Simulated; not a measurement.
# V_O (−1) in a 80-atom cell of AlBO3 (R-3c)

Aim: the structure, spin and electronic states of V_O in AlBO3 (R-3c) with charge −1. The model is a cell of 80 host atoms with 1 O taken out.

Calculated with an electronic-structure code; plane-wave PAW DFT, PBEsol; relaxation of all atoms of a supercell at fixed charge in a uniform background.

## Step 1: The structure

The cell holds 79 atoms: 16 Al, 16 B and 47 O. Cell: a = 10.516 Å, b = 10.516 Å, c = 10.516 Å, α = 50.4°, β = 50.4°, γ = 50.4°. It derives from AlBO3 (space group R-3c). Nearest the centre at fractional (0.625, 0.471, 0.279): B62 at 1.38 Å, Al42 at 1.93 Å, Al70 at 1.93 Å, O26 at 2.39 Å, O79 at 2.39 Å, O67 at 2.68 Å, O28 at 2.68 Å, O45 at 2.68 Å. The cell carries charge −1.

Structure file:

```xyz
79
Lattice="4.4753 2.5838 9.1583 -4.4753 2.5838 9.1583 0.0000 -5.1676 9.1583" Properties=species:S:1:pos:R:3 pbc="T T T"
Al    0.0000    0.0000    0.0000
Al    0.0000    0.0000    6.8687
B     0.0000    0.0000    3.4343
B     0.0000    0.0000   10.3030
O    -1.5468    0.0953    8.0135
O     0.8559    1.2919    8.0135
O    -0.6909    1.3872    5.7239
O     1.5468   -0.0953    5.7239
O    -0.8559   -1.2919    5.7239
O     0.6909   -1.3872    8.0135
Al    0.0000   -2.5838    4.5791
Al    0.0000   -2.5838   11.4478
B     0.0000   -2.5838    8.0135
B     0.0000   -2.5838   14.8822
O    -1.5468   -2.4885   12.5926
O     0.8559   -1.2919   12.5926
O    -0.6909   -1.1966   10.3030
O     1.5468   -2.6791   10.3030
O    -0.8559   -3.8757   10.3030
O     0.6909   -3.9710   12.5926
Al   -2.2377    1.2919    4.5791
Al   -2.2377    1.2919   11.4478
B    -2.2377    1.2919    8.0135
B    -2.2377    1.2919   14.8822
O    -3.7845    1.3872   12.5926
O    -1.3817    2.5838   12.5926
O    -2.9285    2.6791   10.3030
O    -0.6909    1.1966   10.3030
O    -3.0936    0.0000   10.3030
O    -1.5468   -0.0953   12.5926
Al   -2.2377   -1.2919    9.1583
Al   -2.2377   -1.2919   16.0270
B    -2.2377   -1.2919   12.5926
B    -2.2377   -1.2919   19.4613
O    -3.7845   -1.1966   17.1717
O    -1.3817    0.0000   17.1717
O    -2.9285    0.0953   14.8822
O    -0.6909   -1.3872   14.8822
O    -3.0936   -2.5838   14.8822
O    -1.5468   -2.6791   17.1717
Al    2.2377    1.2919    4.5791
Al    2.2377    1.2919   11.4478
B     2.2377    1.2919    8.0135
B     2.2377    1.2919   14.8822
O     3.0936    2.5838   12.5926
O     1.5468    2.6791   10.3030
O     3.7845    1.1966   10.3030
O     1.3817    0.0000   10.3030
O     2.9285   -0.0953   12.5926
Al    2.2377   -1.2919    9.1583
Al    2.2377   -1.2919   16.0270
B     2.2377   -1.2919   12.5926
B     2.2377   -1.2919   19.4613
O     0.6909   -1.1966   17.1717
O     3.0936    0.0000   17.1717
O     1.5468    0.0953   14.8822
O     3.7845   -1.3872   14.8822
O     1.3817   -2.5838   14.8822
O     2.9285   -2.6791   17.1717
Al    0.0000    2.5838    9.1583
Al    0.0000    2.5838   16.0270
B     0.0000    2.5838   12.5926
B     0.0000    2.5838   19.4613
O    -1.5468    2.6791   17.1717
O     0.8559    3.8757   17.1717
O    -0.6909    3.9710   14.8822
O     1.5468    2.4885   14.8822
O    -0.8559    1.2919   14.8822
O     0.6909    1.1966   17.1717
Al    0.0000    0.0000   13.7374
Al    0.0000    0.0000   20.6061
B     0.0000    0.0000   17.1717
B     0.0000    0.0000   24.0404
O    -1.5468    0.0953   21.7509
O     0.8559    1.2919   21.7509
O    -0.6909    1.3872   19.4613
O     1.5468   -0.0953   19.4613
O    -0.8559   -1.2919   19.4613
O     0.6909   -1.3872   21.7509
```

Known beforehand: the electronic dielectric constant, (3.35, 3.35, 3.06), and the static one, (8.63, 8.63, 8.51), computed on the host (DFPT, PBEsol).

The cell's shortest repeat is 9.0 Å.

The run is spin-polarised, with the moment locked to 1 μB.

## Step 2: Relaxing the atoms, PBEsol

Each atom starts 0.05 Å or so off its site in a random direction: a symmetric start keeps its symmetry, and would miss off-centre moves and Jahn–Teller distortions. Forces are taken at one point at (¼, ¼, ¼). The cell holds 1 electron more than the neutral one, with a uniform background that keeps it neutral on the whole. The electron count is odd, so at least one spin is unpaired; this run locks the moment at 1 μB.

Contents of qm1_M1.relax/input.yaml:

```yaml
crystal:
  lattice:
    - [2.23765212, 1.29190906, 4.57913253]
    - [-2.23765212, 1.29190906, 4.57913253]
    - [0.0, -2.58381811, 4.57913253]
  atoms:
    - { symbol: Al, position: [0.0, 0.0, 0.0] }
    - { symbol: Al, position: [0.5, 0.5, 0.5] }
    - { symbol: B, position: [0.25, 0.25, 0.25] }
    - { symbol: B, position: [0.75, 0.75, 0.75] }
    - { symbol: O, position: [0.25, 0.941263, 0.558737] }
    - { symbol: O, position: [0.941263, 0.558737, 0.25] }
    - { symbol: O, position: [0.441263, 0.75, 0.058737] }
    - { symbol: O, position: [0.75, 0.058737, 0.441263] }
    - { symbol: O, position: [0.058737, 0.441263, 0.75] }
    - { symbol: O, position: [0.558737, 0.25, 0.941263] }
  supercell: [2, 2, 2]
  defects: [{ vacancy: 44 }]
total_charge: -1
basis:
  ecutwfc: 420
  xc_grid: 2
hamiltonian:
  xc: pbesol
kpoints:
  mp_grid: { grid: [1, 1, 1], shift: [0.25, 0.25, 0.25] }
magnetization:
  spin_polarized: true
  initial_magnetization: 1
  spin_locking: { lock_magnetization: hard }
scf:
  occupations: { method: fixed }
  max_iter: 100
output:
  forces: true
  charged_corrections:
    epsilon: [3.35, 3.35, 3.06]
    static_epsilon: [8.63, 8.63, 8.51]
    defect_position: [0.625, 0.471048, 0.278952]
relax:
  f_tol: 0.02
  max_steps: 60
  random_displacement: { amplitude: 0.05, seed: 7080 }
checkpoint:
  write: "../qm1_M1.relax.run"
  compress: false
  write_wavefunctions: true
  write_every: 100000
```

The run is started by

```sh
dft run input.yaml --threads 32 --pin off --max-ram 84787MiB --backend cuda --events-out ev --progress --plain --runs-dir out --max-vram 78GiB
```

Numbers of over 12 decimals in the logs are rounded to 6 here.

What it wrote:

```text
[... repeated set-up lines and file paths are left out, and long positions are rounded to six places ...]
Engine: dft, aarch64-unknown-linux-gnu
Pseudopotentials: kind: paw
Pseudopotential: Al, paw, valence charge 3, recommended cutoff 420 eV (normal), Al.paw
Pseudopotential: B, paw, valence charge 3, recommended cutoff 420 eV (normal), B.paw
Pseudopotential: O, paw, valence charge 6, recommended cutoff 420 eV (normal), O.paw
Functional definition: PBEsol
  exchange = pbesol_x
  correlation = pbesol_c
device memory: the entry about to start is reckoned to put 5.2 GiB on a device that reports 182.5 GiB free (of which the cap on the GPU budget leaves the run 78.0 GiB)
GPU FFT provider: cuFFT
GPU libraries: cuBLAS 13.8.1, cuFFT 12.4.0, cuSOLVER 12.3.2
GPU matrix products: emulated (plane waves: as basis.precision tells), large ones in fixed point in workspaces of 1.00 GiB
Crystal: 79 atoms, lattice volume = 635.403 Å³
Basis set: ecut = 420 eV, 12439 PW (Γ), exchange–correlation on 144×144×144 points (8 copies of the dense FFT grid, shifted against one another)
Bands: 269, of which v1, the nominal top of the filled ones, is band 190 counted from 1 (189 counted from 0)
Symmetry: 1 space group operations
k-points: 1
Non-local potential: Al, projectors of the file, l = 0: 2, l = 1: 2, l = 2: 1
Non-local potential: B, projectors of the file, l = 0: 2, l = 1: 2, l = 2: 1
Non-local potential: O, projectors of the file, l = 0: 2, l = 1: 2, l = 2: 1
PAW form: soft (Blöchl's): semilocal exchange-correlation on the pseudo side does not see the compensation charge
PAW frozen core: Al, regenerated for the run's functional, and the local potential with it (the file was generated under x = pbe(κ = 0.804, μ = 0.219515), c = pbe(β = 0.066725))
PAW frozen core: B, regenerated for the run's functional, and the local potential with it (the file was generated under x = pbe(κ = 0.804, μ = 0.219515), c = pbe(β = 0.066725))
PAW frozen core: O, regenerated for the run's functional, and the local potential with it (the file was generated under x = pbe(κ = 0.804, μ = 0.219515), c = pbe(β = 0.066725))
PAW one-centre angular grid: Al, 110 points (default); XC on 64 Gauss nodes
PAW one-centre angular grid: B, 110 points (default); XC on 64 Gauss nodes
PAW one-centre angular grid: O, 110 points (default); XC on 64 Gauss nodes
Initial density: superposition of atomic densities (chi_scale 0.1, normalization cell, long waves kept (reshape's long-wave potential 0.17 eV rms))
Starting moments: Σ|m| = 1 μB on 79 of 79 sites
Initial wavefunctions: pseudopotential atomic-orbital guess
GPU buffer pool allocated for 373248 grid points (all kernels)
GPU transforms: local potential and band sums: pruned to the plane-wave sphere, on 72×72×72
Functional: x = pbesol(κ = 0.804, μ = 0.123457), c = pbesol(β = 0.046)
SCF iter   1: F=—  HF=-37299.480397 eV  |Δ(HF+E_count)|=         —  Δρ=6.05e-2 (↑5.99e-2 ↓6.05e-2)  dr2=8.38e1  dr2_m=1.33e-1  M=1.000 μB ∫|m|=1.010 μB  Hψ=1564
preconditioner: auto → Resta (q_TF=auto, 2.503 Å⁻¹)  ε∞=3.4  [insulator: Δε(μ)=0.562 eV  Ē_g=18.514 eV  n_scr=180 (ndim 8)  ℏωp=28.7 eV  f_vac=0.000  ε∞_Penn≈3.4]
spin=Collinear: Resta preconditioning applied to the charge; magnetization (m = ρ↑ − ρ↓) channel mixes plain (no charge-response kernel on spin).
SCF iter   2: F=—  HF=-37281.344261 eV  |Δ(HF+E_count)|=    1.81e1  Δρ=3.28e-2 (↑3.17e-2 ↓3.28e-2)  dr2=2.25e1  dr2_m=1.21e-2  M=1.000 μB ∫|m|=1.010 μB  Hψ=912
SCF iter   3: F=—  HF=-37275.553855 eV  |Δ(HF+E_count)|=    5.79e0  Δρ=1.31e-2 (↑1.31e-2 ↓1.31e-2)  dr2=2.19e0  dr2_m=6.12e-3  M=1.000 μB ∫|m|=1.047 μB  Hψ=789
SCF iter   4: F=—  HF=-37275.213547 eV  |Δ(HF+E_count)|=   3.40e-1  Δρ=2.36e-3 (↑2.36e-3 ↓2.19e-3)  dr2=1.24e-1  dr2_m=1.49e-3  M=1.000 μB ∫|m|=1.104 μB  Hψ=855
SCF iter   5: F=—  HF=-37275.205942 eV  |Δ(HF+E_count)|=   7.60e-3  Δρ=7.74e-4 (↑7.74e-4 ↓7.32e-4)  dr2=9.21e-3  dr2_m=1.92e-4  M=1.000 μB ∫|m|=1.121 μB  Hψ=748
SCF iter   6: F=—  HF=-37275.210565 eV  |Δ(HF+E_count)|=   4.62e-3  Δρ=3.68e-4 (↑3.68e-4 ↓3.00e-4)  dr2=2.59e-3  dr2_m=8.42e-5  M=1.000 μB ∫|m|=1.133 μB  Hψ=793
SCF iter   7: F=—  HF=-37275.210402 eV  |Δ(HF+E_count)|=   1.63e-4  Δρ=9.22e-5 (↑9.22e-5 ↓8.77e-5)  dr2=1.21e-4  dr2_m=5.13e-6  M=1.000 μB ∫|m|=1.136 μB  Hψ=689
SCF iter   8: F=—  HF=-37275.210462 eV  |Δ(HF+E_count)|=   5.96e-5  Δρ=3.88e-5 (↑3.88e-5 ↓2.76e-5)  dr2=3.26e-5  dr2_m=1.56e-6  M=1.000 μB ∫|m|=1.138 μB  Hψ=678
SCF iter   9: F=—  HF=-37275.210461 eV  |Δ(HF+E_count)|=   3.16e-7  Δρ=1.27e-5 (↑1.27e-5 ↓9.45e-6)  dr2=3.04e-6  dr2_m=1.58e-7  M=1.000 μB ∫|m|=1.139 μB  Hψ=1293
SCF iter  10: F=-37275.210461 eV  HF=-37275.210461 eV  |Δ(HF+E_count)|=   1.59e-7  Δρ=3.57e-6 (↑3.57e-6 ↓3.24e-6)  dr2=2.22e-7  dr2_m=1.84e-8  M=1.000 μB ∫|m|=1.139 μB  Hψ=928
SCF 1 converged in 10 iterations: F = -37275.210461 eV  dr2 = 2.22e-7
  greatest PAW one-centre occupation: 0.865 electrons in one spin orbital (limit 2), on the O atom at site 78 (counted from 0), in its partial waves of l = 0
relax step   1: F+E_penalty+E_count = -37275.21046116 eV  Δ(F+E_penalty+E_count) = +0.000e0 eV  max|allowed force component| = 4.240e0 eV/Å  Δτ_max = 0.0000 Å  (10 SCF iters, dr2 threshold 1.00e-5 eV, accepted)
[... the SCF cycles and remarks between the steps are left out from here to the last step ...]
relax step   2: F+E_penalty+E_count = -37276.98378127 eV  Δ(F+E_penalty+E_count) = -1.773e0 eV  max|allowed force component| = 2.678e0 eV/Å  Δτ_max = 0.0977 Å  (7 SCF iters, dr2 threshold 1.00e-4 eV, accepted)
relax step   3: F+E_penalty+E_count = -37278.08013073 eV  Δ(F+E_penalty+E_count) = -1.096e0 eV  max|allowed force component| = 1.089e0 eV/Å  Δτ_max = 0.1596 Å  (7 SCF iters, dr2 threshold 1.00e-4 eV, accepted)
relax step   4: F+E_penalty+E_count = -37278.30402321 eV  Δ(F+E_penalty+E_count) = -2.239e-1 eV  max|allowed force component| = 5.693e-1 eV/Å  Δτ_max = 0.0942 Å  (6 SCF iters, dr2 threshold 1.00e-4 eV, accepted)
relax step   5: F+E_penalty+E_count = -37278.36140203 eV  Δ(F+E_penalty+E_count) = -5.738e-2 eV  max|allowed force component| = 1.492e-1 eV/Å  Δτ_max = 0.0351 Å  (5 SCF iters, dr2 threshold 5.36e-5 eV, accepted)
relax step   6: F+E_penalty+E_count = -37278.36691114 eV  Δ(F+E_penalty+E_count) = -5.509e-3 eV  max|allowed force component| = 7.135e-2 eV/Å  Δτ_max = 0.0220 Å  (6 SCF iters, dr2 threshold 1.53e-6 eV, accepted)
SCF iter   1: F=—  HF=-37278.368154 eV  |Δ(HF+E_count)|=         —  Δρ=3.97e-4 (↑3.97e-4 ↓3.92e-4)  dr2=2.33e-3  dr2_m=9.78e-6  M=1.000 μB ∫|m|=1.060 μB  Hψ=1057
SCF iter   2: F=—  HF=-37278.367807 eV  |Δ(HF+E_count)|=   3.47e-4  Δρ=2.83e-4 (↑2.83e-4 ↓2.80e-4)  dr2=1.17e-3  dr2_m=5.19e-6  M=1.000 μB ∫|m|=1.060 μB  Hψ=555
SCF iter   3: F=—  HF=-37278.368044 eV  |Δ(HF+E_count)|=   2.38e-4  Δρ=4.61e-5 (↑4.61e-5 ↓4.59e-5)  dr2=3.05e-5  dr2_m=7.70e-8  M=1.000 μB ∫|m|=1.060 μB  Hψ=674
SCF iter   4: F=—  HF=-37278.369158 eV  |Δ(HF+E_count)|=   1.11e-3  Δρ=1.76e-5 (↑1.75e-5 ↓1.76e-5)  dr2=4.41e-6  dr2_m=2.17e-8  M=1.000 μB ∫|m|=1.060 μB  Hψ=752
SCF iter   5: F=—  HF=-37278.369157 eV  |Δ(HF+E_count)|=   3.25e-7  Δρ=5.16e-6 (↑5.16e-6 ↓5.10e-6)  dr2=4.27e-7  dr2_m=1.78e-9  M=1.000 μB ∫|m|=1.060 μB  Hψ=638
SCF iter   6: F=-37278.369157 eV  HF=-37278.369157 eV  |Δ(HF+E_count)|=   7.79e-8  Δρ=2.05e-6 (↑2.05e-6 ↓2.03e-6)  dr2=4.94e-8  dr2_m=2.45e-10  M=1.000 μB ∫|m|=1.060 μB  Hψ=1425
SCF 7 converged in 6 iterations: F = -37278.369157 eV  dr2 = 4.94e-8
relax step   7: F+E_penalty+E_count = -37278.36915731 eV  Δ(F+E_penalty+E_count) = -2.246e-3 eV  max|allowed force component| = 1.826e-2 eV/Å  Δτ_max = 0.0077 Å  (6 SCF iters, accepted)
NSCF: frozen V_eff on 1 k-points
the band table was solved once a step of the walk had ended and its energy, with any forces and stress, was formed, with the checks that follow a solve (3368 applications of the Hamiltonian). They found nothing against the state; [...]
SCF converged after 6 iterations
Stability checked in part: among states of this total moment the steps that led to this state did not find it unstable. No probe was made; neither looks for a lower state of another moment (fixed_total_moment; see scf.lower_state_search)
Magnetization: 1.0000 μB (190.0000 up, 189.0000 down)
Absolute magnetization: 1.0637 μB (∫|ρ↑−ρ↓|, with the PAW one-centre terms)
Spin contamination: 0.0035 ħ² per cell (⟨S²⟩ above its minimum at these occupations)
Per-site moments (μB) at R_I (Å): [(0.000276917, 0.791084), (0.000297939, 0.788131), (1.4380998409305198e-5, 0.569093), [... 6 left out ...]
Free energy (F): -37278.369157 eV
Harris-Foulkes:  -37278.369157 eV  (|F-HF|=2.01e-8)
Internal energy: -37278.369157 eV  (E = F + TS)
E sigma→0 (E₀):  -37278.369157 eV
Fermi energy:    11.752770 (↑ 11.752770, ↓ 8.411646) eV
--- Per-component energies (eV) ---
  E_band       = -51.660556
  E_kinetic    = 9570.078986
  E_local      = -16546.238800  (includes V_loc(G=0)·N_el)
  E_nonlocal   = 2614.431047
  E_hartree    = 5828.654769
  E_xc         = -4603.811768
  E_vxc        = -5522.378283  (∫ρ·V_xc dr)
  E_paw        = -15682.206790  (= ΣΔE_a)
  E_vpaw       = -1824.983398  (= ΣTr[D̂ρ^β])
  E_aug_tail   = 0.119865  (compensation charges beyond the density's cutoff)
  E_ewald      = -18461.596597
  E_core_change = 2.200131  (= ΣΔE_core)
  E_smearing   = -0.000000  (= −TS)
  E_closure    = -0.000000  (closes the sum)
  E_deformation_potential = -17.021516  (in the stress; not in F)
  Σ components = -37278.369157   (vs F -37278.369157, Δ=0.00e0)
--- Forces (eV/Å), atoms counted from 1 ---
  atom   1  Al    -0.00661911     0.00290980     0.01010942
  atom   2  Al     0.00737754    -0.00148265    -0.00597341
  [... 4 atoms left out ...]
  [... 73 more lines of this table ...]
  max |Σ_I F_I| component: 6.59e-5 eV/Å
--- Charged-cell corrections in eV (Makov–Payne, q = -1.000 e, ε = [8.630, 8.630, 8.510]) ---
  F (periodic)     = -37278.369157  (uncorrected; the corrections below are reported, never added to it)
  E_corr1          = +0.278857  (monopole, q²α_M/2ε̄L, of the cell on which ε is isotropic)
  F Makov-Payne    = -37278.090300  (F + E_corr1; no measured alignment; for a localised charge, not one spread in a band: unchecked)
  no potential alignment in this run, which stands beside a crystal: run the host's input off dft write-host-input, and read the two finished runs by dft place-levels (neither reads a slab, a wire or a sheet, whose cell leaves a vacuum)
--- Band table (eV) ---
  k-point 0 ↑: bands = ["-13.2487", "-12.8351", "-12.2806", "-12.2765", "-12.2527", "-12.2408", "-12.2190", "-12.1727", "-12.0454", [... rest cut ...]
  k-point 0 ↓: bands = ["-13.2439", "-12.8299", "-12.2763", "-12.2696", "-12.2499", "-12.2378", "-12.2118", "-12.1702", "-12.0417", [... rest cut ...]
--- Relaxed structure (7 steps of the walk, 7 accepted, 0 SCFs on fresh bases) ---
  F+E_penalty+E_count = -37278.36915731 eV   max|allowed force component| = 1.826e-2 eV/Å
  atoms:
    - { symbol: Al, position: [-0.000989, 0.001603, 0.000367] }
    - { symbol: Al, position: [0.250841, 0.251538, 0.246254] }
    [... 4 atoms left out ...]
  [... 73 more lines of this table ...]
```

It took 5.3 s on 1 × NVIDIA GB200 with 32 threads of Arm Neoverse V2, shared host; peak memory 1.5 GiB.

Step by step:

| step | energy less that of the first step (eV) | largest force component (eV/Å) |
| --- | --- | --- |
| 1 | 0.0000 | 4.2401 |
| 2 | -1.7733 | 2.6775 |
| 3 | -2.8697 | 1.0890 |
| 4 | -3.0936 | 0.5693 |
| 5 | -3.1509 | 0.1492 |
| 6 | -3.1564 | 0.0714 |
| 7 | -3.1587 | 0.0183 |

The atoms that moved most (Å, from the sites as typed, ahead of the random displacement, the mean shift of all atoms taken out):

```
atom      dx      dy      dz  length
 B62   0.164  -0.286   0.001   0.330
Al70   0.012   0.156  -0.020   0.158
Al42  -0.140   0.067   0.020   0.157
 O79   0.044  -0.102   0.034   0.117
 O26   0.065  -0.090  -0.034   0.116
 O46   0.016   0.035  -0.109   0.116
 O68  -0.039   0.004   0.108   0.115
Al71   0.023  -0.085   0.044   0.098
```

The largest force component ends at 0.0183 eV/Å, within the tolerance of 0.02 eV/Å. The energy fell by 3.16 eV, counted from the randomly displaced start.

The atoms nearest to the centre after the run:

| atom | distance (Å) |
| --- | --- |
| B62 | 1.053 |
| Al70 | 1.797 |
| Al42 | 1.803 |
| O26 | 2.293 |
| O79 | 2.294 |
| O16 | 2.653 |
| O49 | 2.654 |
| O30 | 2.683 |
| O45 | 2.687 |
| O67 | 2.732 |
| O28 | 2.735 |

## Step 3: Summary of results

```
charge                                                                 : −1
total moment                                                           : 1.00 μB, locked in the input
energy gained in the first finished relaxation of this state as set up : 3.16 eV, from the randomly displaced start
largest displacement from the ideal sites                              : 0.33 Å
atoms nearest to the centre                                            : B 1.05, Al 1.80, Al 1.80, O 2.29, O 2.29, O 2.65, O 2.65, O 2.68, O 2.69 Å
```

**Reading.** At charge −1 the cell relaxes by 3.16 eV from its start (a figure that depends in part on that start) in its first finished relaxation; after the last one (PBEsol) atoms stand up to 0.33 Å from the ideal sites. The energy fell by 3.159 eV from the randomly displaced start; against the sites as typed, B62 ends farthest off, by 0.33 Å, once the mean shift is taken out. The character of the states at the filling edge was not obtained, because no run with that analysis finished for this charge. Limits: one k-point off the zone centre stands for the whole zone; the images are only 9.0 Å apart; PBEsol makes the gap too small and tends to spread out bound carriers.

[Logs are printed without paths, hosts, clocks, repeated set-up lines and the standing remarks that a program may print on its own settings, such as how far it seeks lower states.]

[Hosts, paths, dates, database ids (printed as entryN), source tags and the programs' standing remarks are cut or masked in the printed files.]

[A defect's name tells the site on which it was built; relaxed atoms can leave that site.]

[For some hosts the program warned that the k-mesh of the response run may be too coarse for force constants and the static dielectric constant; such warnings are not shown here.]
